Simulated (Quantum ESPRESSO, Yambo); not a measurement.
An input for Yambo 5.3.0 (Diamond (Fd-3m, 2 atoms a cell)):

```
HF_and_locXC
gw0
dyson
ppa
em1d
rim_cut
RandQpts= 1000000
RandGvec= 1 RL
EXXRLvcs= 74 Ry
VXCRLvcs= 296 Ry
Chimod= "HARTREE"
% BndsRnXp
 1 | 51 |
%
NGsBlkXp= 15.5 Ry
% LongDrXp
 1 | 1 | 1 |
%
% GbndRnge
 1 | 51 |
%
DysSolver= "n"
ExtendOut
PPAPntXp= 27.21138 eV
% QPkrange
 1 | 16 | 2 | 8 |
%
GfnQPdb= "E < ./gw3_fix/ndb.QP"
```

```sh
OMP_NUM_THREADS=1 mpirun -n 8 yambo -F gw4.in -J gw4,gw1_W -C gw4 > gw4.log
```

The stored states that it reads are on a 6×6×6 mesh. It takes space group Fd-3m (No. 227, cubic). Conventional cell: a = 3.567 Å, b = 3.567 Å, c = 3.567 Å, α = 90.00°, β = 90.00°, γ = 90.00°. Nearest to C lie 4 C at 1.54 Å.

How long will it take on 8 MPI ranks of Arm Neoverse V1, shared host, and how much memory?

It took 66 s; on shared hardware allow 33 s to 2.2 min. Peak host memory was 2.3 GiB.

The screening grows as filled bands × empty bands × pairs of k points, times the square of the screening basis for the matrix.

[Paths, hosts, dates, memory and timing lines, banners, echoed tables and standing remarks are left out of the program output.]

[Logs are printed without paths, hosts, clocks, repeated set-up lines and the standing remarks that a program may print on its own settings, such as how far it seeks lower states.]

[Runs of the session that timed out or met a known fault of the program may be left out.]

[Hosts, paths, dates, database ids (printed as entryN), source tags and the programs' standing remarks are cut or masked in the printed files.]

[This study's Quantum ESPRESSO runs used version 7.5.]
